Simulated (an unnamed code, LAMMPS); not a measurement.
# A ladder of settings on glassy 48SiO2-22Al2O3-15ZnO-15BaO (mol %) (126 atoms)

Aim: see how far forces, energy, pressure and gap of glassy 48SiO2-22Al2O3-15ZnO-15BaO (mol %) (126 atoms) move when the settings change, and what each change costs. A setting counts as converged where the r.m.s. difference of forces stays under 1 % of the r.m.s. force.

Calculated with the unnamed code; Kohn-Sham DFT, PBE, PAW (set soft_2), plane waves.

Report form: the programs' logs are mostly left out.

**1. The starting structure**

The cell holds 126 atoms: 19 Si, 18 Al, 6 Zn, 6 Ba and 77 O. Cell: a = 11.817 Å, b = 11.817 Å, c = 11.817 Å, α = 90.0°, β = 90.0°, γ = 90.0°. 126 atoms (19 Si, 18 Al, 6 Zn, 6 Ba, 77 O) placed at random at 3.28 g/cm³, melted at 4000 K for 10 ps at fixed volume with the Morse and Coulomb pair potential with partial charges (Pedone, Malavasi, Menziani, Cormack and Segre, J. Phys. Chem. B 110, 11780 (2006)). Quenched from 4000 K to 300 K at 10 K/ps and fixed volume, held 10 ps at zero pressure, then minimised at fixed cell.

What the set-up can't give: The quench rate of 10 K/ps is many orders above laboratory rates, so the cell is likely richer in defects and strain than a real sample. The starting topology of bonds comes from the classical model, and needn't be the one that DFT or experiment would give. Only the Γ point is sampled in the main run, in a cell whose shortest periodic width is 12 Å. No spin–orbit coupling is included, so levels derived from the heavy atoms are approximate.

**2. The classical run that made the cell**

A classical potential supplies the starting structure, since it reaches far longer times than DFT.

This step: classical MD, Morse and Coulomb pair potential with partial charges (Pedone, Malavasi, Menziani, Cormack and Segre, J. Phys. Chem. B 110, 11780 (2006)) (LAMMPS 22 Jul 2025 - Update 4).

in.lmp reads:

```
# melt-quench of Si19Al18Zn6Ba6O77
units metal
atom_style charge
boundary p p p
region box block 0 12.0583 0 12.0583 0 12.0583
create_box 5 box
mass 1 28.0850   # Si
mass 2 26.9815   # Al
mass 3 65.3800   # Zn
mass 4 137.3270   # Ba
mass 5 15.9990   # O
create_atoms 1 random 19 242232 NULL overlap 1.5 maxtry 2000
create_atoms 2 random 18 242239 NULL overlap 1.5 maxtry 2000
create_atoms 3 random 6 242246 NULL overlap 1.5 maxtry 2000
create_atoms 4 random 6 242253 NULL overlap 1.5 maxtry 2000
create_atoms 5 random 77 242260 NULL overlap 1.5 maxtry 2000
pair_style hybrid/overlay pedone 5.5 coul/long 8.0
pair_coeff * * coul/long
pair_coeff 1 5 pedone 0.340554 2.006700 2.100000 1   # Si-O
pair_coeff 2 5 pedone 0.361581 1.900442 2.164818 0.9   # Al-O
pair_coeff 3 5 pedone 0.001221 3.150679 2.851850 1   # Zn-O
pair_coeff 4 5 pedone 0.065011 1.547596 3.393410 5   # Ba-O
pair_coeff 5 5 pedone 0.042395 1.379316 3.618701 22   # O-O
set type 1 charge 2.4
set type 2 charge 1.8
set type 3 charge 1.2
set type 4 charge 1.2
set type 5 charge -1.2
kspace_style pppm 1.0e-4
neigh_modify delay 0 every 1 check yes
thermo_style custom step time temp pe press density
thermo_modify norm yes
timestep 0.002
thermo 100
# [... 18 lines left out ...]
thermo 1666
fix md all npt temp 300 300 0.2 iso 0 0 2
run 5000 post no
unfix md
thermo 100
min_style cg
minimize 0 1e-3 2000 20000
write_dump all custom glass.dump id type xs ys zs modify sort id
```

The run is started by

```bash
$ lmp -in in.lmp -log none -nocite
```

**3. Plane-wave single point**

The first run fixes the reference, at a cutoff of 420 eV.

input.yaml reads:

```yaml
crystal:
  lattice:
    - [11.81727, 0.0, 0.0]
    - [0.0, 11.81727, 0.0]
    - [0.0, 0.0, 11.81727]
  atoms:
    - { symbol: Si, position: [0.6372, 0.05138, 0.27323] }
    - { symbol: Si, position: [0.27301, 0.02626, 0.80447] }
    - { symbol: Si, position: [0.10972, 0.8947, 0.95399] }
    - { symbol: Si, position: [0.09271, 0.30507, 0.1461] }
    - { symbol: Si, position: [0.3008, 0.46149, 0.07735] }
    - { symbol: Si, position: [0.05794, 0.98655, 0.42921] }
    - { symbol: Si, position: [0.86223, 0.918, 0.8583] }
    - { symbol: Si, position: [0.31487, 0.56691, 0.46325] }
    - { symbol: Si, position: [0.39027, 0.16493, 0.52237] }
    - { symbol: Si, position: [0.53438, 0.79172, 0.09588] }
    - { symbol: Si, position: [0.15864, 0.46163, 0.76481] }
    - { symbol: Si, position: [0.99205, 0.98137, 0.18096] }
    - { symbol: Si, position: [0.44509, 0.2525, 0.95913] }
    - { symbol: Si, position: [0.38054, 0.01957, 0.30319] }
    - { symbol: Si, position: [0.78729, 0.48524, 0.79204] }
    - { symbol: Si, position: [0.37942, 0.69943, 0.67095] }
    - { symbol: Si, position: [0.99206, 0.23726, 0.3903] }
    - { symbol: Si, position: [0.92617, 0.62969, 0.11021] }
    - { symbol: Si, position: [0.51442, 0.92992, 0.87638] }
    - { symbol: Al, position: [0.80948, 0.13277, 0.69046] }
    - { symbol: Al, position: [0.5466, 0.52655, 0.57071] }
    - { symbol: Al, position: [0.79371, 0.85706, 0.10075] }
    - { symbol: Al, position: [0.67435, 0.25565, 0.87253] }
    - { symbol: Al, position: [0.74593, 0.19719, 0.4417] }
    - { symbol: Al, position: [0.79579, 0.46504, 0.50362] }
    - { symbol: Al, position: [0.61734, 0.28348, 0.62035] }
    - { symbol: Al, position: [0.95154, 0.34882, 0.6385] }
    - { symbol: Al, position: [0.43584, 0.77855, 0.36219] }
    - { symbol: Al, position: [0.68458, 0.70517, 0.47966] }
    - { symbol: Al, position: [0.82412, 0.1835, 0.19595] }
    - { symbol: Al, position: [0.01764, 0.46262, 0.96122] }
    - { symbol: Al, position: [0.3297, 0.28266, 0.72879] }
    [... 88 atom lines left out ...]
    - { symbol: O, position: [0.71514, 0.77305, 0.60458] }
    - { symbol: O, position: [0.72087, 0.32418, 0.51013] }
    - { symbol: O, position: [0.71391, 0.0836, 0.16685] }
    - { symbol: O, position: [0.68026, 0.55983, 0.51368] }
    - { symbol: O, position: [0.97202, 0.32715, 0.48961] }
    - { symbol: O, position: [0.32596, 0.26342, 0.58217] }
kpoints:
  mp_grid: { grid: [1, 1, 1] }
hamiltonian:
  xc: pbe
scf:
  occupations: { method: fermi_dirac, width: 0.025 }
output:
  forces: true
  stress: true
  populations: true
  dos:
    method: { smearing: { sigma: 0.15 } }
    de: 0.1
    projected: { site_lists: { Al: [Al], Ba: [Ba], O: [O], Si: [Si], Zn: [Zn] } }
  eigenvalues: true
  write_density: true
  write_potential: true
  volumetric_format: npy
```

The run is started by

```bash
$ dft run input.yaml --threads 8 --pin off --max-ram 15872MiB --backend cpu --events-out ev --progress --plain --runs-dir out
```

It took 2 min on 8 threads of Arm Neoverse N1, shared host; peak memory 2.5 GiB; 5.5 min of CPU time.

The run gave:

```
free energy                                      : -121203.2700 eV
free energy per atom                             : -961.9307 eV/atom
SCF cycles                                       : 10
pressure                                         : 7.908 GPa
r.m.s. force component                           : 0.8156 eV/Å
longest force                                    : 2.878 eV/Å
Fermi energy                                     : 6.819 eV
gap (highest filled to lowest empty level) : 3.415 eV
spilling of the projection                       : 0.01126
```

The r.m.s. force component of 0.82 eV/Å and the pressure of 7.9 GPa set the scale for the differences below.

**4. Functional HSE06**

HSE06 mixes in a quarter of exact exchange at short range, which counters self-interaction, at a higher cost.

This step: Kohn-Sham DFT, HSE06, PAW (set soft_2), plane waves (unnamed code).

input.yaml, the sections that differ from step 3:

```yaml
hamiltonian:
  xc: hse06
output:
  forces: true
  stress: true
  populations: true
  dos:
    method: { smearing: { sigma: 0.08 } }
    de: 0.1
    projected: { site_lists: { Al: [Al], Ba: [Ba], O: [O], Si: [Si], Zn: [Zn] } }
  eigenvalues: true
# crystal, kpoints, scf: as in step 3
```

Run time: 20 min. Hardware: 8 threads; peak memory 6.8 GiB.

The program notes that the exchange threshold is loose for the stress and the SCF threshold is loose for the stress.

Forces differ from the reference by 154 meV/Å r.m.s., 19 % of their size; the pressure by -4.5 GPa and the gap by +1.7 eV. It took 20 min and 17 cycles; the reference's time can't be set against it, since the two runs asked for unlike analyses.

Numbers from this run:

- free energy: -121243.8216 eV
- free energy per atom: -962.2526 eV/atom
- SCF cycles: 17
- pressure: 3.391 GPa
- r.m.s. force component: 0.7291 eV/Å
- longest force: 2.865 eV/Å
- Fermi energy: 6.426 eV
- gap (highest filled to lowest empty level): 5.088 eV
- spilling of the projection: 0.0112

Length of the force by element:

```csv
element,coordination,atoms,mean length of the force (eV/Å),spread,least,most
Al,all,18,0.933,0.385,0.235,1.63
Ba,all,6,0.432,0.167,0.145,0.641
O,all,77,1.12,0.485,0.115,2.41
Si,all,19,1.63,0.578,0.665,2.86
Zn,all,6,1.20,0.503,0.310,1.92
```

Löwdin charges by element (they lack the spilled electrons, 0.064 e an atom on average):

```csv
element,coordination,atoms,mean charge (e),spread,least,most
Al,all,18,1.35,0.039,1.29,1.42
Ba,all,6,1.91,0.0211,1.90,1.96
O,all,77,-0.919,0.0719,-1.15,-0.808
Si,all,19,1.77,0.0279,1.73,1.84
Zn,all,6,1.56,0.0195,1.54,1.59
```

States in the cell by windows of 1 eV, zero at the Fermi level; the larger projections on atomic orbitals stand beside the total:

```csv
from (eV),to (eV),total,O p,Zn d
-10,-9,45.6,24.5,14.1
-9,-8,72.4,34.4,29.2
-8,-7,59.2,42.9,6.7
-7,-6,64.2,53.2,2.8
-6,-5,79.5,71.2,1.9
-5,-4,86.0,79.7,1.5
-4,-3,63.3,59.3,1.4
-3,-2,14.1,13.2,0.4
-2,2,0.0,0.0,0.0
2,3,2.0,0.1,0.0
3,4,9.4,0.5,0.0
4,5,31.1,1.8,0.0
```

The curve was stored every 0.100 eV, coarse against its broadening of 0.08 eV, so these counts are rough.

Between -26 and -10 eV lie 228 more states.

The levels nearest the highest filled one (over half full), pooled over k-points and spins:

```csv
level less the highest filled one (eV),occupation
-0.358,2
-0.231,2
-0.204,2
-0.176,2
-0.0543,2
0,2
5.09,0
6.01,0
6.21,0
6.34,0
6.39,0
6.51,0
```

**5. Cutoff 500 eV**

A higher cutoff tests whether the basis of the reference is converged. It goes from 420 to 500 eV.

This step: Kohn-Sham DFT, PBE, PAW (set soft_2), plane waves (unnamed code).

Edit input.yaml of step 4 so:

```diff
@@ -10,3 +10,3 @@
 hamiltonian:
-  xc: hse06
+  xc: pbe
 scf:
@@ -16,3 +16,3 @@
   stress: true
-  populations: true
+  populations: intrinsic
   dos:
@@ -22 +22,3 @@
   eigenvalues: true
+basis:
+  ecutwfc: "500 eV"
```

Elapsed: 57 s, on 8 threads; peak memory 3.2 GiB.

Forces differ from the reference by 0.78 meV/Å r.m.s., 0.095 % of their size, well within a tolerance of 1 %; the energy by -3.3 meV/atom.

**6. Support functions low**

The cell is solved in localised support functions.

This step: Kohn-Sham DFT, PBE, PAW (set soft_2), localised support functions (low) (unnamed code).

input.yaml, the sections that differ from step 5:

```yaml
scf:
  occupations: { method: fermi_dirac, width: 0.025 }
  eigensolver: { kind: { support_functions: { accuracy: low } } }
  max_iter: 150
output:
  forces: true
  stress: true
  populations: true
  dos:
    method: { smearing: { sigma: 0.08 } }
    de: 0.1
    projected: { site_lists: { Al: [Al], Ba: [Ba], O: [O], Si: [Si], Zn: [Zn] } }
  eigenvalues: true
# crystal, kpoints, hamiltonian: as in step 5
# basis: removed
```

Elapsed: 4.7 min, on 8 threads; peak memory 4.6 GiB; 36 min of CPU time.

The program notes that the band table was not solved further than the SCF left it and it switched symmetry off.

Keys that differ from the reference: support_functions.accuracy = "low" and scf.max_iter = 150.

Forces differ from the reference by 0.90 meV/Å r.m.s., 0.11 % of their size, well within a tolerance of 1 %; the energy by -4.9 meV/atom. It took 4.7 min and 17 cycles; the reference's time can't be set against it, since the two runs asked for unlike analyses.

**7. K-mesh 2×2×2**

A denser mesh tests the sampling of the Brillouin zone.

This step: Kohn-Sham DFT, PBE, PAW (set soft_2), plane waves (unnamed code).

input.yaml, the sections that differ from step 6:

```yaml
kpoints:
  mp_grid: { grid: [2, 2, 2] }
scf:
  occupations: { method: fermi_dirac, width: 0.025 }
output:
  forces: true
  stress: true
  populations: true
  dos:
    method: { smearing: { sigma: 0.1 } }
    de: 0.1
    projected: { site_lists: { Al: [Al], Ba: [Ba], O: [O], Si: [Si], Zn: [Zn] } }
  eigenvalues: true
# crystal, hamiltonian: as in step 6
```

Run time: 8 min. Hardware: 8 threads; peak memory 12 GiB; 49 min of CPU time.

The program notes that it cut back its work space to fit the memory limit.

Forces differ from the reference by 1.9 meV/Å r.m.s., 0.23 % of their size, well within a tolerance of 1 %; the energy by -0.55 meV/atom. It took 8 min and 10 cycles; the reference's time can't be set against it, since the two runs asked for unlike analyses.

**8. Functional LDA**

LDA has no gradient correction and tends to overbind.

This step: Kohn-Sham DFT, LDA, PAW (set soft_2), plane waves (unnamed code).

input.yaml, the sections that differ from step 7:

```yaml
kpoints:
  mp_grid: { grid: [1, 1, 1] }
hamiltonian:
  xc: lda
output:
  forces: true
  stress: true
  populations: true
  dos:
    method: { smearing: { sigma: 0.15 } }
    de: 0.1
    projected: { site_lists: { Al: [Al], Ba: [Ba], O: [O], Si: [Si], Zn: [Zn] } }
  eigenvalues: true
# crystal, scf: as in step 7
```

Run time: 37 s. Hardware: 8 threads; peak memory 2.4 GiB.

Forces differ from the reference by 151 meV/Å r.m.s., 18 % of their size; the pressure by -8.0 GPa and the gap by -0.16 eV.

**9. Dispersion D3(BJ)**

Semilocal functionals miss long-range dispersion, so a term for it is added. Such a term doesn't depend on the density, so the levels stay.

This step: Kohn-Sham DFT, PBE+D3(BJ), PAW (set soft_2), plane waves (unnamed code).

Edit input.yaml of step 8 so:

```diff
@@ -10,3 +10,4 @@
 hamiltonian:
-  xc: lda
+  xc: pbe
+  dispersion: d3bj
 scf:
@@ -18,3 +19,3 @@
   dos:
-    method: { smearing: { sigma: 0.15 } }
+    method: { smearing: { sigma: 0.1 } }
     de: 0.1
```

Run time: 37 s. Hardware: 8 threads; peak memory 2.6 GiB.

Forces differ from the reference by 8.1 meV/Å r.m.s., 1.00 % of their size; the pressure by -2.1 GPa.

**10. All settings compared**

Each row is set against the plane-wave reference (Kohn-Sham DFT, PBE, PAW (set soft_2), plane waves; r.m.s. force component 0.816 eV/Å). Energies are set beside the reference only for runs with its functional, potentials and electron count. The program adds a Pulay correction for the finite basis to its stress, so pressure follows the cutoff otherwise than in a code without one. Times are for 8 threads of Arm Neoverse N1, shared host. The reference's time includes grids, which some other runs skip.

```csv
run,"Δ force, r.m.s. (meV/Å)",share of r.m.s. force (%),Δ energy (meV/atom),Δ pressure (GPa),Δ gap (eV),cycles,time,host memory (GiB)
reference,-,-,-,-,-,10,2 min,2.5
functional HSE06,154,18.9,-,-4.52,1.67,17,20 min,6.8
cutoff 500 eV,0.776,0.0952,-3.33,0.0132,0.0012,10,57 s,3.2
support functions low,0.904,0.111,-4.89,0.0081,5.0e-4,17,4.7 min,4.6
k-mesh 2×2×2,1.90,0.233,-0.547,0.0064,0.0021,10,8 min,12
functional LDA,151,18.5,-,-7.97,-0.157,10,37 s,2.4
dispersion D3(BJ),8.12,0.995,-,-2.15,0,10,37 s,2.6
```

**11. What the reference run shows**

With the settings judged, the reference run is read for its physics.

Length of the force by element:

```csv
element,coordination,atoms,mean length of the force (eV/Å),spread,least,most
Al,all,18,0.887,0.371,0.222,1.58
Ba,all,6,0.410,0.153,0.165,0.602
O,all,77,1.37,0.581,0.120,2.88
Si,all,19,1.55,0.587,0.483,2.78
Zn,all,6,1.21,0.492,0.419,2.03
```

Löwdin charges by element (they lack the spilled electrons, 0.065 e an atom on average):

```csv
element,coordination,atoms,mean charge (e),spread,least,most
Al,all,18,1.30,0.04,1.23,1.36
Ba,all,6,1.90,0.0227,1.88,1.95
O,all,77,-0.887,0.0692,-1.10,-0.777
Si,all,19,1.71,0.028,1.67,1.78
Zn,all,6,1.52,0.0183,1.50,1.55
```

Density of states as counts of states in windows of 1 eV (from the Fermi level), total and the larger projections:

```csv
from (eV),to (eV),total,O p,Zn d
-10,-9,14.2,9.9,0.3
-9,-8,32.8,23.7,1.4
-8,-7,59.3,36.4,13.1
-7,-6,79.6,44.4,25.2
-6,-5,72.7,53.9,9.7
-5,-4,85.5,73.8,4.3
-4,-3,91.2,83.3,2.7
-3,-2,60.7,55.8,2.2
-2,-1,11.2,10.3,0.5
-1,1,0.0,0.0,0.0
1,2,2.0,0.1,0.0
2,3,5.6,0.5,0.0
3,4,30.2,2.1,0.0
4,5,36.8,2.5,0.0
```

Between -26 and -10 eV lie 205 more states.

The levels nearest the highest filled one (over half full), pooled over k-points and spins:

```csv
level less the highest filled one (eV),occupation
-0.350,2
-0.212,2
-0.191,2
-0.151,2
-0.0312,2
0,2
3.42,0
4.34,0
4.56,0
4.69,0
4.72,0
4.78,0
```

(Part 1 of 2 ends here.)

[Logs are printed without paths, hosts, clocks, repeated set-up lines and the standing remarks that a program may print on its own settings, such as how far it seeks lower states.]

[Hosts, paths, dates, database ids (printed as entryN), source tags and the programs' standing remarks are cut or masked in the printed files.]
